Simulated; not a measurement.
# Al2O3 (R-3c): Au_Al, q = +1

Aim: the structure, spin and electronic states of Au_Al in Al2O3 (R-3c) with charge +1. The model is a cell of 80 host atoms with 1 Al taken out and 1 Au put in.

Program: an electronic-structure code. Level of theory: plane-wave PAW DFT, PBEsol; relaxation and single points of a defect supercell at fixed charge in a uniform background. Results are calculated unless marked as measured.

### 1. Starting point

The cell holds 80 atoms: 31 Al, 1 Au and 48 O. Its edges and angles: a = 10.278 Å, b = 10.278 Å, c = 10.278 Å, α = 55.3°, β = 55.3°, γ = 55.3°. It derives from Al2O3 (space group R-3c). Nearest the centre at fractional (0.426, 0.426, 0.426): Au2 at 0.00 Å, O49 at 1.86 Å, O20 at 1.86 Å, O26 at 1.86 Å, O47 at 1.97 Å, O25 at 1.97 Å, O18 at 1.97 Å, Al1 at 2.66 Å. The cell carries charge +1.

The host's dielectric constants go in as inputs: (3.29, 3.29, 3.26) for the electrons alone, (9.66, 9.66, 11.75) with the ions, from a response run on this crystal (DFPT, PBEsol) at that run's own cell.

The cell's shortest repeat is 9.5 Å.

Spin is on, and the cell's moment is fixed at 3 μB.

### 2. Geometry, PBEsol

Random displacements of about 0.05 Å break the site symmetry at the start, so that the relaxation can reach a distorted minimum if there is one. Forces are taken at one point at (¼, ¼, ¼). The cell holds 1 electron fewer than the neutral one, with a uniform background that keeps it neutral on the whole. The moment is locked at 3 μB to get this spin state; other moments, where tried, are runs of their own.

The input, qp1_M3.relax/input.yaml:

```yaml
crystal:
  lattice:
    - [4.77330533, 2.75586912, 8.67524507]
    - [-4.77330533, 2.75586912, 8.67524507]
    - [0.0, -5.51173823, 8.67524507]
  atoms:
    - { symbol: Al, position: [0.3239766, 0.3239766, 0.3239766] }
    - { symbol: Au, position: [0.4260234, 0.4260234, 0.4260234] }
    - { symbol: Al, position: [0.0739766, 0.0739766, 0.0739766] }
    - { symbol: Al, position: [0.1760234, 0.1760234, 0.1760234] }
    - { symbol: O, position: [0.22208415, 0.02791585, 0.375] }
    - { symbol: O, position: [0.47208415, 0.125, 0.27791585] }
    - { symbol: O, position: [0.02791585, 0.375, 0.22208415] }
    - { symbol: O, position: [0.375, 0.22208415, 0.02791585] }
    - { symbol: O, position: [0.125, 0.27791585, 0.47208415] }
    - { symbol: O, position: [0.27791585, 0.47208415, 0.125] }
    - { symbol: Al, position: [0.3239766, 0.3239766, 0.8239766] }
    - { symbol: Al, position: [0.4260234, 0.4260234, 0.9260234] }
    - { symbol: Al, position: [0.0739766, 0.0739766, 0.5739766] }
    - { symbol: Al, position: [0.1760234, 0.1760234, 0.6760234] }
    - { symbol: O, position: [0.22208415, 0.02791585, 0.875] }
    - { symbol: O, position: [0.47208415, 0.125, 0.77791585] }
    - { symbol: O, position: [0.02791585, 0.375, 0.72208415] }
    - { symbol: O, position: [0.375, 0.22208415, 0.52791585] }
    - { symbol: O, position: [0.125, 0.27791585, 0.97208415] }
    - { symbol: O, position: [0.27791585, 0.47208415, 0.625] }
    - { symbol: Al, position: [0.3239766, 0.8239766, 0.3239766] }
    - { symbol: Al, position: [0.4260234, 0.9260234, 0.4260234] }
    - { symbol: Al, position: [0.0739766, 0.5739766, 0.0739766] }
    - { symbol: Al, position: [0.1760234, 0.6760234, 0.1760234] }
    - { symbol: O, position: [0.22208415, 0.52791585, 0.375] }
    - { symbol: O, position: [0.47208415, 0.625, 0.27791585] }
    - { symbol: O, position: [0.02791585, 0.875, 0.22208415] }
    - { symbol: O, position: [0.375, 0.72208415, 0.02791585] }
    - { symbol: O, position: [0.125, 0.77791585, 0.47208415] }
    - { symbol: O, position: [0.27791585, 0.97208415, 0.125] }
    - { symbol: Al, position: [0.3239766, 0.8239766, 0.8239766] }
    - { symbol: Al, position: [0.4260234, 0.9260234, 0.9260234] }
    - { symbol: Al, position: [0.0739766, 0.5739766, 0.5739766] }
    - { symbol: Al, position: [0.1760234, 0.6760234, 0.6760234] }
    - { symbol: O, position: [0.22208415, 0.52791585, 0.875] }
    - { symbol: O, position: [0.47208415, 0.625, 0.77791585] }
    - { symbol: O, position: [0.02791585, 0.875, 0.72208415] }
    - { symbol: O, position: [0.375, 0.72208415, 0.52791585] }
    - { symbol: O, position: [0.125, 0.77791585, 0.97208415] }
    - { symbol: O, position: [0.27791585, 0.97208415, 0.625] }
    - { symbol: Al, position: [0.8239766, 0.3239766, 0.3239766] }
    - { symbol: Al, position: [0.9260234, 0.4260234, 0.4260234] }
    - { symbol: Al, position: [0.5739766, 0.0739766, 0.0739766] }
    - { symbol: Al, position: [0.6760234, 0.1760234, 0.1760234] }
    - { symbol: O, position: [0.72208415, 0.02791585, 0.375] }
    - { symbol: O, position: [0.97208415, 0.125, 0.27791585] }
    - { symbol: O, position: [0.52791585, 0.375, 0.22208415] }
    - { symbol: O, position: [0.875, 0.22208415, 0.02791585] }
    - { symbol: O, position: [0.625, 0.27791585, 0.47208415] }
    - { symbol: O, position: [0.77791585, 0.47208415, 0.125] }
    - { symbol: Al, position: [0.8239766, 0.3239766, 0.8239766] }
    - { symbol: Al, position: [0.9260234, 0.4260234, 0.9260234] }
    - { symbol: Al, position: [0.5739766, 0.0739766, 0.5739766] }
    - { symbol: Al, position: [0.6760234, 0.1760234, 0.6760234] }
    - { symbol: O, position: [0.72208415, 0.02791585, 0.875] }
    - { symbol: O, position: [0.97208415, 0.125, 0.77791585] }
    - { symbol: O, position: [0.52791585, 0.375, 0.72208415] }
    - { symbol: O, position: [0.875, 0.22208415, 0.52791585] }
    - { symbol: O, position: [0.625, 0.27791585, 0.97208415] }
    - { symbol: O, position: [0.77791585, 0.47208415, 0.625] }
    - { symbol: Al, position: [0.8239766, 0.8239766, 0.3239766] }
    - { symbol: Al, position: [0.9260234, 0.9260234, 0.4260234] }
    - { symbol: Al, position: [0.5739766, 0.5739766, 0.0739766] }
    - { symbol: Al, position: [0.6760234, 0.6760234, 0.1760234] }
    - { symbol: O, position: [0.72208415, 0.52791585, 0.375] }
    - { symbol: O, position: [0.97208415, 0.625, 0.27791585] }
    - { symbol: O, position: [0.52791585, 0.875, 0.22208415] }
    - { symbol: O, position: [0.875, 0.72208415, 0.02791585] }
    - { symbol: O, position: [0.625, 0.77791585, 0.47208415] }
    - { symbol: O, position: [0.77791585, 0.97208415, 0.125] }
    - { symbol: Al, position: [0.8239766, 0.8239766, 0.8239766] }
    - { symbol: Al, position: [0.9260234, 0.9260234, 0.9260234] }
    - { symbol: Al, position: [0.5739766, 0.5739766, 0.5739766] }
    - { symbol: Al, position: [0.6760234, 0.6760234, 0.6760234] }
    - { symbol: O, position: [0.72208415, 0.52791585, 0.875] }
    - { symbol: O, position: [0.97208415, 0.625, 0.77791585] }
    - { symbol: O, position: [0.52791585, 0.875, 0.72208415] }
    - { symbol: O, position: [0.875, 0.72208415, 0.52791585] }
    - { symbol: O, position: [0.625, 0.77791585, 0.97208415] }
    - { symbol: O, position: [0.77791585, 0.97208415, 0.625] }
  host:
    repeats: [2, 2, 2]
    atoms:
      - { symbol: Al, position: [0.6479532, 0.6479532, 0.6479532] }
      - { symbol: Al, position: [0.8520468, 0.8520468, 0.8520468] }
      # ... 8 more atoms of the perfect host
total_charge: 1
basis:
  ecutwfc: 420
  xc_grid: 2
hamiltonian:
  xc: pbesol
  pseudopotentials: { kind: paw, paw: { folder: soft_1 }, xc_functional: pbe }
kpoints:
  mp_grid: { grid: [1, 1, 1], shift: [0.25, 0.25, 0.25] }
magnetization:
  spin_polarized: true
  initial_magnetization: 3
  spin_locking: { lock_magnetization: hard }
scf:
  occupations: { method: fixed }
  max_iter: 60
output:
  forces: true
  charged_corrections:
    epsilon: [3.29, 3.29, 3.26]
    static_epsilon: [9.66, 9.66, 11.75]
    defect_position: [0.426023, 0.426023, 0.426023]
relax:
  f_tol: 0.02
  max_steps: 80
  random_displacement: { amplitude: 0.05, seed: 2355 }
checkpoint:
  write: "../qp1_M3.relax.run"
  compress: false
  write_wavefunctions: true
  write_every: 100000
```

Launch:

```bash
$ dft run input.yaml --threads 4 --pin off --max-ram 7536MiB --backend cpu --events-out ev --progress --plain --runs-dir out
```

Numbers of over 12 decimals in the logs are rounded to 6 here.

Log:

```text
[... repeated set-up lines and file paths are left out, and long positions are rounded to six places ...]
Engine: dft, aarch64-unknown-linux-gnu
Pseudopotentials: kind: paw
Pseudopotential: Al, paw, valence charge 3, recommended cutoff 420 eV (normal), soft_1/Al.paw
Pseudopotential: Au, paw, valence charge 19, recommended cutoff 420 eV (normal), soft_1/Au.paw
Pseudopotential: O, paw, valence charge 6, recommended cutoff 420 eV (normal), soft_1/O.paw
Functional definition: PBEsol
  exchange = pbesol_x
  correlation = pbesol_c
Crystal: 80 atoms, lattice volume = 684.717 Å³
Basis set: ecut = 420 eV, 13355 PW (Γ), exchange–correlation on 144×144×144 points (8 copies of the dense FFT grid, shifted against one another)
Bands: 281, of which v1, the nominal top of the filled ones, is band 200 counted from 1 (199 counted from 0)
Symmetry: 1 space group operations
k-points: 1
Non-local potential: Al, projectors of the file, l = 0: 2, l = 1: 2, l = 2: 1
Non-local potential: Au, projectors of the file, l = 0: 3, l = 1: 2, l = 2: 2, l = 3: 1
Non-local potential: O, projectors of the file, l = 0: 2, l = 1: 2, l = 2: 1
PAW form: soft (Blöchl's): semilocal exchange-correlation on the pseudo side does not see the compensation charge
PAW frozen core: Al, regenerated for the run's functional, and the local potential with it (the file was generated under x = pbe(κ = 0.804, μ = 0.219515), c = pbe(β = 0.066725))
PAW frozen core: Au, regenerated for the run's functional, and the local potential with it (the file was generated under x = pbe(κ = 0.804, μ = 0.219515), c = pbe(β = 0.066725))
PAW frozen core: O, regenerated for the run's functional, and the local potential with it (the file was generated under x = pbe(κ = 0.804, μ = 0.219515), c = pbe(β = 0.066725))
PAW one-centre angular grid: Al, 110 points (default); XC on 64 Gauss nodes
PAW one-centre angular grid: Au, 590 points (default); XC on 64 Gauss nodes
PAW one-centre angular grid: O, 110 points (default); XC on 64 Gauss nodes
Initial density: superposition of atomic densities (chi_scale 0.1, normalization cell, long waves kept (reshape's long-wave potential 0.04 eV rms))
Starting moments: Σ|m| = 3 μB on 80 of 80 sites
Initial wavefunctions: pseudopotential atomic-orbital guess
Functional: x = pbesol(κ = 0.804, μ = 0.123457), c = pbesol(β = 0.046)
SCF iter   1: F=—  HF=-56336.625705 eV  |F-HF|=—  |Δ(HF+E_count)|=         —  Δρ=6.97e-2 (↑6.18e-2 ↓6.97e-2)  dr2=1.08e2  dr2_m=2.30e0  M=3.000 μB ∫|m|=3.052 μB  β_m=0.30  ethr=3.10e-3  ⟨swp⟩=5.0  Hψ=1692  notcnv=0  defer=156
preconditioner: auto → Resta (q_TF=auto, 2.493 Å⁻¹)  ε∞=3.4  [insulator: Δε(μ)=0.144 eV  Ē_g=18.156 eV  n_scr=174 (ndim 8)  ℏωp=28.1 eV  f_vac=0.000  ε∞_Penn≈3.4]
spin=Collinear: Resta preconditioning applied to the charge; magnetization (m = ρ↑ − ρ↓) channel mixes plain (no charge-response kernel on spin).
SCF iter   2: F=—  HF=-56313.683288 eV  |F-HF|=—  |Δ(HF+E_count)|=    2.29e1  Δρ=3.33e-2 (↑3.08e-2 ↓3.33e-2)  dr2=2.53e1  dr2_m=8.83e-1  M=3.000 μB ∫|m|=3.034 μB  β_m=0.43  ethr=3.10e-3  ⟨swp⟩=2.5  Hψ=954  notcnv=0  defer=159
SCF iter   3: F=—  HF=-56307.142255 eV  |F-HF|=—  |Δ(HF+E_count)|=    6.54e0  Δρ=1.37e-2 (↑1.37e-2 ↓1.37e-2)  dr2=2.39e0  dr2_m=1.09e-1  M=3.000 μB ∫|m|=3.033 μB  β_m=0.65  ethr=3.10e-3  ⟨swp⟩=2.0  Hψ=870  notcnv=0  defer=158
SCF iter   4: F=—  HF=-56306.920784 eV  |F-HF|=—  |Δ(HF+E_count)|=   2.21e-1  Δρ=1.13e-2 (↑4.34e-3 ↓1.13e-2)  dr2=1.35e0  dr2_m=1.15e-1  M=3.000 μB ∫|m|=3.080 μB  β_m=0.52  ethr=5.98e-4  ⟨swp⟩=2.5  Hψ=923  notcnv=0  defer=159
SCF iter   5: F=—  HF=-56306.703566 eV  |F-HF|=—  |Δ(HF+E_count)|=   2.17e-1  Δρ=2.88e-3 (↑1.16e-3 ↓2.88e-3)  dr2=6.03e-2  dr2_m=1.14e-2  M=3.000 μB ∫|m|=3.077 μB  β_m=0.62  ethr=3.38e-4  ⟨swp⟩=3.0  Hψ=803  notcnv=0  defer=159
SCF iter   6: F=—  HF=-56306.711599 eV  |F-HF|=—  |Δ(HF+E_count)|=   8.03e-3  Δρ=3.60e-3 (↑7.92e-4 ↓3.60e-3)  dr2=9.50e-2  dr2_m=1.68e-2  M=3.000 μB ∫|m|=3.080 μB  β_m=0.62  ethr=1.51e-5  ⟨swp⟩=3.0  Hψ=897  notcnv=0  defer=159
SCF iter   7: F=—  HF=-56306.707455 eV  |F-HF|=—  |Δ(HF+E_count)|=   4.14e-3  Δρ=1.88e-3 (↑3.65e-4 ↓1.88e-3)  dr2=2.43e-2  dr2_m=5.11e-3  M=3.000 μB ∫|m|=3.082 μB  β_m=0.58  ethr=1.51e-5  ⟨swp⟩=3.0  Hψ=803  notcnv=0  defer=159
SCF iter   8: F=—  HF=-56306.706754 eV  |F-HF|=—  |Δ(HF+E_count)|=   7.01e-4  Δρ=4.40e-4 (↑1.87e-4 ↓4.40e-4)  dr2=1.76e-3  dr2_m=2.21e-4  M=3.000 μB ∫|m|=3.082 μB  β_m=0.54  ethr=6.09e-6  ⟨swp⟩=2.0  Hψ=504  notcnv=0  defer=159
SCF iter   9: F=—  HF=-56306.707365 eV  |F-HF|=—  |Δ(HF+E_count)|=   6.11e-4  Δρ=3.63e-4 (↑7.53e-5 ↓3.63e-4)  dr2=7.20e-4  dr2_m=1.88e-4  M=3.000 μB ∫|m|=3.083 μB  β_m=0.77  ethr=4.41e-7  ⟨swp⟩=2.0  Hψ=882  notcnv=0  defer=158
SCF iter  10: F=—  HF=-56306.707429 eV  |F-HF|=—  |Δ(HF+E_count)|=   6.39e-5  Δρ=9.99e-5 (↑6.70e-5 ↓9.99e-5)  dr2=1.53e-4  dr2_m=6.28e-6  M=3.000 μB ∫|m|=3.083 μB  β_m=0.62  ethr=1.81e-7  ⟨swp⟩=2.0  Hψ=753  notcnv=0  defer=158
SCF iter  11: F=—  HF=-56306.707413 eV  |F-HF|=—  |Δ(HF+E_count)|=   1.64e-5  Δρ=1.01e-4 (↑1.29e-5 ↓1.01e-4)  dr2=5.96e-5  dr2_m=1.49e-5  M=3.000 μB ∫|m|=3.083 μB  β_m=0.70  ethr=3.84e-8  ⟨swp⟩=2.0  Hψ=804  notcnv=0  defer=158
[...]
relax step   3: F+E_penalty+E_count = -56312.35856623 eV  Δ(F+E_penalty+E_count) = -9.379e-1 eV  max|allowed force component| = 7.741e-1 eV/Å  Δτ_max = 0.1262 Å  (16 SCF iters, dr2 threshold 1.00e-4 eV, accepted)
relax step   4: F+E_penalty+E_count = -56312.55141109 eV  Δ(F+E_penalty+E_count) = -1.928e-1 eV  max|allowed force component| = 1.926e-1 eV/Å  Δτ_max = 0.0656 Å  (13 SCF iters, dr2 threshold 3.82e-5 eV, accepted)
relax step   5: F+E_penalty+E_count = -56312.56737001 eV  Δ(F+E_penalty+E_count) = -1.596e-2 eV  max|allowed force component| = 6.188e-2 eV/Å  Δτ_max = 0.0141 Å  (10 SCF iters, dr2 threshold 2.32e-6 eV, accepted)
relax step   6: F+E_penalty+E_count = -56312.56164444 eV  Δ(F+E_penalty+E_count) = +5.726e-3 eV  max|allowed force component| = 1.758e-1 eV/Å  Δτ_max = 0.0267 Å  (10 SCF iters, rejected (line search))
relax step   7: F+E_penalty+E_count = -56312.57014845 eV  Δ(F+E_penalty+E_count) = -2.778e-3 eV  max|allowed force component| = 4.328e-2 eV/Å  Δτ_max = 0.0078 Å  (14 SCF iters, accepted)
relax step   8: F+E_penalty+E_count = -56312.57010013 eV  Δ(F+E_penalty+E_count) = +4.832e-5 eV  max|allowed force component| = 4.226e-2 eV/Å  Δτ_max = 0.0101 Å  (12 SCF iters, rejected (line search))
[...]
relax step   9: F+E_penalty+E_count = -56312.57089747 eV  Δ(F+E_penalty+E_count) = -7.490e-4 eV  max|allowed force component| = 1.309e-2 eV/Å  Δτ_max = 0.0050 Å  (9 SCF iters, accepted)
NSCF: frozen V_eff on 1 k-points
the band table was solved once a step of the walk had ended and its energy, with any forces and stress, was formed, with the checks that follow a solve (2891 applications of the Hamiltonian). They found nothing against the state; [...]
SCF converged after 9 iterations
Stability checked in part: among states of this total moment the steps that led to this state did not find it unstable. No probe was made; neither looks for a lower state of another moment (fixed_total_moment; see scf.lower_state_search)
Magnetization: 3.0000 μB (201.0000 up, 198.0000 down)
Absolute magnetization: 3.1561 μB (∫|ρ↑−ρ↓|, with the PAW one-centre terms)
Spin contamination: 0.0031 ħ² per cell (⟨S²⟩ above its minimum at these occupations)
Per-site moments (μB) at R_I (Å): [(-0.00131148, 0.765467), (0.832957, 0.843252), (-8.304295399312112e-5, 0.765161), [... 77 left out ...]
Free energy (F): -56312.570897 eV
Harris-Foulkes:  -56312.570897 eV  (|F-HF|=1.75e-10)
Internal energy: -56312.570897 eV  (E = F + TS)
E sigma→0 (E₀):  -56312.570897 eV
Fermi energy:    8.714536 (↑ 9.564703, ↓ 7.838371) eV
--- Per-component energies (eV) ---
  E_band       = 129.387719
  E_kinetic    = 9631.747539
  E_local      = -18840.600411  (includes V_loc(G=0)·N_el)
  E_nonlocal   = 2922.482071
  E_hartree    = 7331.548032
  E_xc         = -4845.148663
  E_vxc        = -5630.929321  (∫ρ·V_xc dr)
  E_paw        = -31310.294118  (= ΣΔE_a)
  E_vpaw       = -2616.450332  (= ΣTr[D̂ρ^β])
  E_aug_tail   = 0.039648  (compensation charges beyond the density's cutoff)
  E_ewald      = -21204.941652
  E_core_change = 2.596658  (= ΣΔE_core)
  E_smearing   = -0.000000  (= −TS)
  E_closure    = -0.000000  (closes the sum)
  E_deformation_potential = 18.821136  (in the stress; not in F)
  Σ components = -56312.570897   (vs F -56312.570897, Δ=0.00e0)
--- Forces (eV/Å), atoms counted from 1 ---
  atom   1  Al    -0.00097215    -0.00396278    -0.00004824
  atom   2  Au     0.00275317     0.00398075    -0.00884580
  [... 15 atoms left out ...]
  atom  18  O     -0.00260473     0.00365495     0.00424947
  [... 1 atom left out ...]
  atom  20  O     -0.00701626    -0.00609657     0.00589364
  [... 4 atoms left out ...]
  atom  25  O      0.00181379     0.00647093    -0.00179601
  atom  26  O      0.00002978    -0.01109259     0.01019471
  [... 20 atoms left out ...]
  atom  47  O      0.00626311     0.00123568    -0.01207789
  [... 1 atom left out ...]
  atom  49  O      0.00136686    -0.00414005    -0.00193073
  [... 3 atoms left out ...]
  atom  53  Al    -0.00170036    -0.00142408    -0.00718185
  [... 9 atoms left out ...]
  atom  63  Al    -0.00061362     0.00457361     0.00873343
  [... 17 atoms left out ...]
  max |Σ_I F_I| component: 1.79e-5 eV/Å
--- Charged-cell corrections in eV (Makov–Payne, q = +1.000 e, ε = [9.660, 9.660, 11.750]) ---
  F (periodic)     = -56312.570897  (uncorrected; the corrections below are reported, never added to it)
  E_corr1          = +0.228800  (monopole, q²α_M/2ε̄L, of the cell on which ε is isotropic)
  F Makov-Payne    = -56312.342098  (F + E_corr1; no measured alignment; for a localised charge, not one spread in a band: unchecked)
  no potential alignment in this run, which stands beside a crystal: run the host's input off dft write-host-input, and read the two finished runs by dft place-levels (neither reads a slab, a wire or a sheet, whose cell leaves a vacuum)
--- Band table (eV) ---
  k-point 0 ↑: bands = ["-97.0344", "-48.4788", "-48.4203", "-48.3612", [... 273 left out ...] "20.9376", "21.0363", "21.0481", "21.1018"]
  k-point 0 ↓: bands = ["-96.4404", "-47.7608", "-47.7223", "-47.6876", [... 273 left out ...] "20.9647", "21.0537", "21.0645", "21.1225"]
--- Relaxed structure (9 steps of the walk, 7 accepted, 0 SCFs on fresh bases) ---
  F+E_penalty+E_count = -56312.57089747 eV   max|allowed force component| = 1.309e-2 eV/Å
  atoms:
    - { symbol: Al, position: [0.322926, 0.323788, 0.322785] }
    - { symbol: Au, position: [0.430833, 0.430842, 0.429553] }
    [... 15 atoms left out ...]
    - { symbol: O, position: [0.378137, 0.204298, 0.529098] }
    [... 1 atom left out ...]
    - { symbol: O, position: [0.254227, 0.470765, 0.651618] }
    [... 4 atoms left out ...]
    - { symbol: O, position: [0.204502, 0.530422, 0.377484] }
    - { symbol: O, position: [0.475653, 0.650730, 0.253300] }
    [... 20 atoms left out ...]
    - { symbol: O, position: [0.529193, 0.378490, 0.204041] }
    [... 1 atom left out ...]
    - { symbol: O, position: [0.651261, 0.255984, 0.474847] }
    [... 3 atoms left out ...]
    - { symbol: Al, position: [0.578373, 0.067526, 0.576247] }
    [... 9 atoms left out ...]
    - { symbol: Al, position: [0.576131, 0.578972, 0.066452] }
    [... 17 atoms left out ...]
```

Wall time 3.6 min (4 threads of Arm Neoverse V1, shared host); peak memory 2.4 GiB.

Relaxation path:

```tsv
step	energy less that of the first step (eV)	largest force component (eV/Å)
1	0.0000	8.7176
2	-4.7132	2.2003
3	-5.6512	0.7741
4	-5.8440	0.1926
5	-5.8600	0.0619
6	-5.8542	0.1758
7	-5.8627	0.0433
8	-5.8627	0.0423
9	-5.8635	0.0131
```

Relaxation steps 6, 8 were tried and not accepted.

The atoms that moved most (Å, from the sites as typed, ahead of the random displacement):

```tsv
atom	dx	dy	dz	length
O26	-0.105	0.215	0.040	0.243
O20	-0.106	-0.217	0.013	0.242
O49	0.231	-0.004	0.061	0.239
O18	0.100	-0.048	-0.117	0.162
O47	-0.010	0.112	-0.116	0.161
O25	-0.095	-0.056	-0.110	0.156
Au2	0.000	0.006	0.114	0.114
Al11	0.029	-0.054	0.029	0.068
```

The largest force component ends at 0.0131 eV/Å, within the tolerance of 0.02 eV/Å. The energy fell by 5.86 eV, counted from the randomly displaced start.

Neighbours of Au2 at the end:

```tsv
atom	distance (Å)
O20	2.044
O26	2.045
O49	2.049
O47	2.195
O25	2.198
O18	2.204
Al1	2.791
Al63	2.874
Al53	2.877
Al33	2.881
```

(Part 1 of 2 ends here.)

[Logs are printed without paths, hosts, clocks, repeated set-up lines and the standing remarks that a program may print on its own settings, such as how far it seeks lower states.]

[Hosts, paths, dates, database ids (printed as entryN), source tags and the programs' standing remarks are cut or masked in the printed files.]

[A defect's name tells the site on which it was built; relaxed atoms can leave that site.]

[For some hosts the program warned that the k-mesh of the response run may be too coarse for force constants and the static dielectric constant; such warnings are not shown here.]
